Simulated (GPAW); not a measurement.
# Bands by layer and vacuum level of monolayer T-VS2, part 2 of 4

Aim: the bands that angle-resolved photoemission would see on monolayer T-VS2, and the vacuum level.

GPAW 26.7.0; DFT, PBEsol, PAW datasets of GPAW, plane waves, scalar-relativistic.

So far: The structure; The crystal that the slab is cut from.

## Step 3: Relaxation

System of this step: VS2. The cell holds 3 atoms: 2 S and 1 V. Cell: a = 3.269 Å, b = 3.269 Å, c = 17.846 Å, α = 90.0°, β = 90.0°, γ = 120.0°. It derives from VS2. How the cell was made: sheets cut from a layered crystal; 1 sheet. Regions: L1, 1 atom (1 S); L2, 1 atom (1 V); L3, 1 atom (1 S). Vacuum lies along c.

The cut or typed positions aren't at rest, and spectra shift with geometry, so the relaxation comes first.

run.py

```python
import json
import numpy as np
from ase import Atoms
from ase.parallel import paropen
from gpaw import GPAW, PW, FermiDirac, Mixer, MixerDif, setup_paths
from ase.constraints import FixAtoms
from ase.optimize import BFGS

setup_paths.insert(0, '.')
atoms = Atoms(['S', 'V', 'S'],
              cell=[[3.26855, 0.0, 0.0], [-1.634275, 2.830647, 0.0], [0.0, 0.0, 17.846142]],
              scaled_positions=[[0.333333, 0.666667, 0.579741], [0.666667, 0.333333, 0.5], [0.0, 0.0, 0.420259]],
              pbc=(True, True, True),
              magmoms=[0.0, 2.0, 0.0])
params = dict(mode=PW(420),
              xc='PBEsol',
              kpts={'size': (12, 12, 1), 'gamma': True},
              occupations=FermiDirac(0.05),
              nbands=-8,
              maxiter=200,
              txt='gs.txt',
              mixer=MixerDif(0.05, 8, 80))
atoms.calc = calc = GPAW(**params)
opt = BFGS(atoms, trajectory='relax.traj', logfile='relax.log')
done = opt.run(fmax=0.03, steps=45)
atoms.get_potential_energy()
ef = calc.get_fermi_level()
nk, ns = len(calc.get_ibz_k_points()), calc.get_number_of_spins()
out = dict(free=atoms.get_potential_energy(force_consistent=True), ef=ef, nel=calc.get_number_of_electrons(), cell=atoms.cell[:], frac=atoms.get_scaled_positions(wrap=False),
           eig=[[calc.get_eigenvalues(k, s) for k in range(nk)] for s in range(ns)], forces=atoms.get_forces(apply_constraint=False), moments=atoms.get_magnetic_moments(), done=bool(done))
out['v'] = calc.get_electrostatic_potential().mean(axis=(0, 1))
with paropen('out.json', 'w') as f:
    json.dump(out, f, default=lambda a: a.tolist())
```

Command:

```bash
> gpaw-setup -f PBEsol S > setup.log
> gpaw-setup -f PBEsol V > setup.log
> OMP_NUM_THREADS=1 mpirun -n 4 gpaw python run.py > run.log
```

Numbers of over 12 decimals in the logs are rounded to 6 here.

What it wrote:

```text
__  _  _
 | _ |_)|_||  |
 |__||  | ||/\| - 26.7.0

units:  Angstrom and eV
cores:  4
OpenMP: True

Versions:

Paths:

Git-hashes:

OMP_NUM_THREADS: 1

Environment variables:
  GPAW_CPUPY:          False
  GPAW_DEBUG:          False
  GPAW_MPI_BACKEND:    cgpaw
  GPAW_MPI_OPTIONS:    None
  GPAW_NO_C_EXTENSION: False
  GPAW_NO_GPU_MPI:     False
  GPAW_TRACE:          False
  GPAW_USE_GPUS:       False

Input parameters:
  mode=PW(ecut=420.0),
  kpts=MonkhorstPack(size=(12, 12, 1), gamma=True),
  maxiter=200,
  mixer=Pulay(name='pulay', nmaxold=8, beta=0.05, weight=80, sigma=0.015, g_ss=None),
  nbands=-8,
  occupations=Occupations(name='fermi-dirac', width=0.05, fixmagmom=False),
  xc=XC(name='PBEsol')

Diagonalizing LCAO Hamiltonian
Converting LCAO to pw mode

         S

            V

       S

Atoms  # Å, Bohr magnetons
|   | symbol |         x |        y |         z |    initial magnetic moments |
|---|--------|-----------|----------|-----------|-----------------------------|
| 0 |      S | -0.000002 | 1.887099 | 10.346140 | ( 0.0000,  0.0000,  0.0000) |
| 1 |      V |  1.634277 | 0.943548 |  8.923071 | ( 0.0000,  0.0000,  2.0000) |
| 2 |      S |  0.000000 | 0.000000 |  7.500002 | ( 0.0000,  0.0000,  0.0000) |

Unit cell  # Å
| periodic |         x |        y |         z |   lengths |     angles |
|----------|-----------|----------|-----------|-----------|------------|
|      yes |  3.268550 | 0.000000 |  0.000000 |  3.268550 |  90.000000 |
|      yes | -1.634275 | 2.830647 |  0.000000 |  3.268550 |  90.000000 |
|      yes |  0.000000 | 0.000000 | 17.846142 | 17.846142 | 120.000003 |

Number of symmetries: 1
Symmetry operations  # r_c * U_cc + t_c -> r_c
|   | kind |            matrix            |
|---|------|------------------------------|
| 0 |  E   |  1, 0, 0,  0, 1, 0,  0, 0, 1 |

BZ-sampling:
  Number of BZ points: 144
  Number of IBZ points: 74

  Monkhorst-Pack size: [12, 12, 1]
  Monkhorst-Pack shift: [0.041667, 0.041667, 0.0]

K-points  # in reciprocal-cell coordinates
|     |                                coordinates |     weight |
|-----|--------------------------------------------|------------|
|   0 | ( -0.00000000,  -0.00000000,   0.00000000) | 0.00694444 |
|   1 | ( -0.00000000,   0.08333333,   0.00000000) | 0.01388889 |
|   2 | ( -0.00000000,   0.16666667,   0.00000000) | 0.01388889 |
|   3 | ( -0.00000000,   0.25000000,   0.00000000) | 0.01388889 |
|   4 | ( -0.00000000,   0.33333333,   0.00000000) | 0.01388889 |
|   5 | ( -0.00000000,   0.41666667,   0.00000000) | 0.01388889 |
|   6 | ( -0.00000000,   0.50000000,   0.00000000) | 0.00694444 |
|   7 | (  0.08333333,  -0.41666667,   0.00000000) | 0.01388889 |
|   8 | (  0.08333333,  -0.33333333,   0.00000000) | 0.01388889 |
|   9 | (  0.08333333,  -0.25000000,   0.00000000) | 0.01388889 |
| ... |                                            |            |
|  73 | (  0.50000000,   0.50000000,   0.00000000) | 0.00694444 |

Plane wave coefficients: 3299
Cutoff: 420.0 eV

Spin-components: 2 (collinear spins)
Bands:           21
Projectors:      16
Spin-degeneracy: 1
Datatype:        complex128

  Storage: CPU
  Wave functions: 164_052_672 bytes (41_013_168 per core)
  Projectors: 89_838_368 bytes (22_459_592 per core)

Parallelization:
  kpt:    4
  domain: 1
  band:   1

Density:
  Valence electrons: 25.0
  Components: 2
  Grid points: [16 16 90]
  Charge: 0.0  # |e|

Potential:
  Grid points: [16 16 90]

species:
  S:
    name:    Sulfur
    Z:       16.0
    valence: 6
    core:    10
    charge:  0.0  # [|e|]
    compensation charges:
      type: gauss
      rc: 0.24  # [Å]
      lmax: 2
    cutoffs:
      filter: 1.77  # [Å]
      core: 1.66  # [Å]
    projectors
    | kind |    occ | energy [eV] | rcut [Å] |
    |------|--------|-------------|----------|
    |   3s |  2.000 |     -17.192 |    0.974 |
    |   3p |  4.000 |      -6.978 |    0.979 |
    |    s |        |      10.020 |    0.974 |
    |    p |        |      20.234 |    0.979 |
    |    d |        |       0.000 |    0.900 |

    Using partial waves for S as LCAO basis

  V:
    name:    Vanadium
    Z:       23.0
    valence: 13
    core:    10
    charge:  0.0  # [|e|]
    compensation charges:
      type: gauss
      rc: 0.37  # [Å]
      lmax: 2
    cutoffs:
      filter: 2.14  # [Å]
      core: 0.96  # [Å]
    projectors
    | kind |    occ | energy [eV] | rcut [Å] |
    |------|--------|-------------|----------|
    |   3s |  2.000 |     -70.022 |    1.254 |
    |   4s |  2.000 |      -4.715 |    1.254 |
    |   3p |  6.000 |     -43.949 |    1.281 |
    |   4p |  0.000 |      -1.426 |    1.281 |
    |   3d |  3.000 |      -5.183 |    1.169 |
    |    d |        |      22.028 |    1.169 |

    Using partial waves for V as LCAO basis

Reference energy: -47473.137201  # eV

eigensolver:
  PPCG
  Converge bands: occupied
  niter=2

density mixing:
  Pulay-Mixer
  Linear mixing parameters: 0.05
  Old densities: 8
  Fourier metric: weight=80, sigma=0.015

occupation numbers:
  Fermi-Dirac:
    width: 0.0500  # eV

poisson solver:
  ecut: 3360.0  # eV

xc functional:
  name: PBEsol with 2 nearest neighbor stencil

Initialization done in: 1.827 s

convergence criteria:
- Maximum [total energy] change in last 3 cyles: 0.0005 eV / valence electron
- Maximum integral of absolute [dens]ity change: 0.0001 electrons / valence electron
- Maximum integral of absolute [eigenst]ate change: 4e-08 eV^2 / valence electron
maximum number of iterations: 200

SCF iterations
|iter     |     time |      energy | eigst |  dens |  magmom |
|---------|----------|-------------|-------|-------|---------|
|iter:   1|       0s |  -20.709114 | +0.36 |       |  +2.0016|
|iter:   2|       3s |  -20.635500 | -0.93 | -0.95 |  +1.9501|
|iter:   3|       7s |  -20.442759 | -1.81 | -1.00 |  +1.7976|
|iter:   4|      10s |  -20.388742 | -1.88 | -1.13 |  +1.6506|
|iter:   5|      14s |  -20.406957 | -1.91 | -1.22 |  +1.3898|
|iter:   6|      17s |  -20.426166 | -2.50 | -1.40 |  +1.0916|
|iter:   7|      20s |  -20.438341 | -3.25 | -1.78 |  +0.9283|
|iter:   8|      24s |  -20.443498 | -3.48 | -1.96 |  +0.8393|
|iter:   9|      27s |  -20.444598c| -4.26 | -2.11 |  +0.8161|
|iter:  10|      31s |  -20.449060c| -3.52 | -2.17 |  +0.7192|
|iter:  11|      34s |  -20.449467c| -4.33 | -2.39 |  +0.7072|
|iter:  12|      37s |  -20.449497c| -3.91 | -2.53 |  +0.6526|
|iter:  13|      41s |  -20.449497c| -4.60 | -2.84 |  +0.6507|
|iter:  14|      44s |  -20.449510c| -5.75 | -3.11 |  +0.6505|
|iter:  15|      48s |  -20.449454c| -5.99 | -3.19 |  +0.6461|
[...]
|------------|---------------|-----------|---------------|-----------|
[...]
|        ... |               |           |               |           |
[...]
|        ... |               |           |               |           |
[...]
No gap
No difference between direct/indirect transitions

Forces  # eV/Ang
|        x |        y |        z |
|----------|----------|----------|
|  0.00001 | -0.00010 | -0.03087 |  # S    0
| -0.00000 |  0.00000 | -0.00001 |  # V    1
| -0.00000 |  0.00010 |  0.03087 |  # S    2

Force computation time: 0.264  # s

         S

            V

       S

Atoms  # Å, Bohr magnetons
|   | symbol |         x |        y |         z |    initial magnetic moments |
|---|--------|-----------|----------|-----------|-----------------------------|
| 0 |      S | -0.000000 | 1.887077 | 10.339444 | ( 0.0000,  0.0000, -0.0276) |
| 1 |      V |  1.634276 | 0.943549 |  8.923070 | ( 0.0000,  0.0000,  0.6008) |
| 2 |      S | -0.000000 | 0.000021 |  7.506697 | ( 0.0000,  0.0000, -0.0276) |

Unit cell  # Å
| periodic |         x |        y |         z |   lengths |     angles |
|----------|-----------|----------|-----------|-----------|------------|
|      yes |  3.268550 | 0.000000 |  0.000000 |  3.268550 |  90.000000 |
|      yes | -1.634275 | 2.830647 |  0.000000 |  3.268550 |  90.000000 |
|      yes |  0.000000 | 0.000000 | 17.846142 | 17.846142 | 120.000003 |

Initialization done in: 0.642 s

convergence criteria:
- Maximum [total energy] change in last 3 cyles: 0.0005 eV / valence electron
- Maximum integral of absolute [dens]ity change: 0.0001 electrons / valence electron
- Maximum integral of absolute [eigenst]ate change: 4e-08 eV^2 / valence electron
maximum number of iterations: 200

SCF iterations
|iter     |     time |      energy | eigst |  dens |  magmom |
|---------|----------|-------------|-------|-------|---------|
|iter:   1|     106s |  -20.450782c| -3.22 |       |  +0.6161|
|iter:   2|     109s |  -20.450394c| -4.79 | -2.73 |  +0.6162|
[...]
|iter:   8|     130s |  -20.448955c| -6.61 | -3.65 |  +0.6189|
|iter:   9|     134s |  -20.448955c| -7.68c| -4.15c|  +0.6189|

Converged in 9 steps
SCF loop duration: 31.059 s (3.451 s/step)
Energy contributions relative to reference atoms: (reference = -47473.137201)

Energy contributions:
  Kinetic:           5.396170
  Coulomb:          -8.570711
  Zero:              0.209630
  External:          0.000000
  Xc:              -17.476182
  Entropy:          -0.015724
  Spinorbit:         0.000000
  ----------------------------
  Free energy:     -20.456817
  Extrapolated:    -20.448955

dipole moment: (-4.929792, -9.264018, -0.000280)  # |e|*Ang

Total magnetic moment: (0.000000, 0.000000, 0.618923)

Local magnetic moments
|        x |        y |         z |
|----------|----------|-----------|
| 0.000000 | 0.000000 | -0.026972 |  # S    0
| 0.000000 | 0.000000 |  0.600795 |  # V    1
| 0.000000 | 0.000000 | -0.026972 |  # S    2

Fermi level: -1.773
Eigenvalues  # (at kpt = [-0.000, -0.000, 0.000])
| band index |      eig [eV] | occ [0-1] |      eig [eV] | occ [0-1] |
|------------|---------------|-----------|---------------|-----------|
[...]
|        ... |               |           |               |           |
[...]
|        ... |               |           |               |           |
[...]
No gap
No difference between direct/indirect transitions

Forces  # eV/Ang
|        x |        y |        z |
|----------|----------|----------|
|  0.00000 |  0.00002 |  0.04084 |  # S    0
| -0.00000 |  0.00000 | -0.00001 |  # V    1
|  0.00000 | -0.00002 | -0.04091 |  # S    2

Force computation time: 0.255  # s

         S

            V

       S

Atoms  # Å, Bohr magnetons
|   | symbol |         x |        y |         z |    initial magnetic moments |
|---|--------|-----------|----------|-----------|-----------------------------|
| 0 |      S | -0.000001 | 1.887088 | 10.342988 | ( 0.0000,  0.0000, -0.0270) |
| 1 |      V |  1.634276 | 0.943548 |  8.923070 | ( 0.0000,  0.0000,  0.6008) |
| 2 |      S | -0.000000 | 0.000011 |  7.503153 | ( 0.0000,  0.0000, -0.0270) |

Unit cell  # Å
| periodic |         x |        y |         z |   lengths |     angles |
|----------|-----------|----------|-----------|-----------|------------|
|      yes |  3.268550 | 0.000000 |  0.000000 |  3.268550 |  90.000000 |
|      yes | -1.634275 | 2.830647 |  0.000000 |  3.268550 |  90.000000 |
|      yes |  0.000000 | 0.000000 | 17.846142 | 17.846142 | 120.000003 |

Initialization done in: 0.652 s

convergence criteria:
- Maximum [total energy] change in last 3 cyles: 0.0005 eV / valence electron
- Maximum integral of absolute [dens]ity change: 0.0001 electrons / valence electron
- Maximum integral of absolute [eigenst]ate change: 4e-08 eV^2 / valence electron
maximum number of iterations: 200

SCF iterations
|iter     |     time |      energy | eigst |  dens |  magmom |
|---------|----------|-------------|-------|-------|---------|
|iter:   1|     138s |  -20.449853c| -3.54 |       |  +0.6192|
|iter:   2|     141s |  -20.449697c| -5.39 | -2.93 |  +0.6192|
|iter:   3|     145s |  -20.449482c| -4.82 | -3.02 |  +0.6191|
|iter:   4|     148s |  -20.449273c| -4.94 | -3.11 |  +0.6187|
|iter:   5|     152s |  -20.449244c| -5.43 | -3.64 |  +0.6184|
|iter:   6|     155s |  -20.449209c| -5.53 | -3.44 |  +0.6177|
|iter:   7|     159s |  -20.449209c| -7.24 | -3.84 |  +0.6177|
|iter:   8|     162s |  -20.449207c| -7.17 | -3.92 |  +0.6175|
|iter:   9|     164s |  -20.449207c| -7.54c| -4.46c|  +0.6175|

Converged in 9 steps
SCF loop duration: 29.376 s (3.264 s/step)
Energy contributions relative to reference atoms: (reference = -47473.137201)

Energy contributions:
  Kinetic:           5.058570
  Coulomb:          -8.301746
  Zero:              0.210541
  External:          0.000000
  Xc:              -17.408716
  Entropy:          -0.015710
  Spinorbit:         0.000000
  ----------------------------
  Free energy:     -20.457061
  Extrapolated:    -20.449207

dipole moment: (-4.929630, -9.264289, 0.000175)  # |e|*Ang

Total magnetic moment: (0.000000, 0.000000, 0.617481)

Local magnetic moments
|        x |        y |         z |
|----------|----------|-----------|
| 0.000000 | 0.000000 | -0.027259 |  # S    0
| 0.000000 | 0.000000 |  0.600490 |  # V    1
| 0.000000 | 0.000000 | -0.027259 |  # S    2

Fermi level: -1.774
Eigenvalues  # (at kpt = [-0.000, -0.000, 0.000])
| band index |      eig [eV] | occ [0-1] |      eig [eV] | occ [0-1] |
|------------|---------------|-----------|---------------|-----------|
[...]
|        ... |               |           |               |           |
[...]
|         12 |        -1.692 |     0.164 |        -1.600 |     0.030 |
|         13 |        -1.553 |     0.012 |        -1.600 |     0.030 |
|         14 |        -1.553 |     0.012 |        -1.123 |     0.000 |
|         15 |         1.469 |     0.000 |         1.627 |     0.000 |
|         16 |         1.469 |     0.000 |         1.627 |     0.000 |
|         17 |         3.320 |     0.000 |         3.355 |     0.000 |
|         18 |         3.634 |     0.000 |         3.651 |     0.000 |
|        ... |               |           |               |           |
|         20 |         4.738 |     0.000 |         4.837 |     0.000 |

No gap
No difference between direct/indirect transitions

Forces  # eV/Ang
|        x |        y |        z |
|----------|----------|----------|
|  0.00000 | -0.00004 |  0.01515 |  # S    0
| -0.00000 |  0.00000 |  0.00003 |  # V    1
|  0.00000 |  0.00004 | -0.01531 |  # S    2

Force computation time: 0.255  # s

timing:  # [seconds]
  Total:  169.593  # ━━━━━━━━━━━━━━━━━━━━━━━━━━━━━━━━━━━━━━━━━━━━━━━━━━━━━━━━
  Init:     1.383  # ╸
  SCF:    164.462  # ━━━━━━━━━━━━━━━━━━━━━━━━━━━━━━━━━━━━━━━━━━━━━━━━━━━━━━╸
  Forces:   1.028  # ╸
  Move:     1.945  # ╸

Max RSS: 266.602  # MiB
```

Elapsed: 2.9 min, on 4 MPI ranks of Arm Neoverse V1, shared host; 11 min of CPU time.

Hardly anything moved in the relaxation; the energy changed by under 0.2 meV an atom.

Numbers from this step:

```
free energy               : -20.46 eV
Fermi energy              : -1.774 eV
site moments              : -0.027, 0.6, -0.027 μB
absolute magnetization    : 0.6550 μB
work function, upper face : 5.625 eV
work function, lower face : 5.625 eV
```

[end of part 2 of 4]

[Logs are printed without paths, hosts, clocks, repeated set-up lines and the standing remarks that a program may print on its own settings, such as how far it seeks lower states.]

[Hosts, paths, dates, database ids (printed as entryN), source tags and the programs' standing remarks are cut or masked in the printed files.]

[Maps of the electrostatic potential energy from the unnamed code leave out the sawtooth potential of an applied field or a dipole correction, so their vacuum need not be flat; work functions include it.]
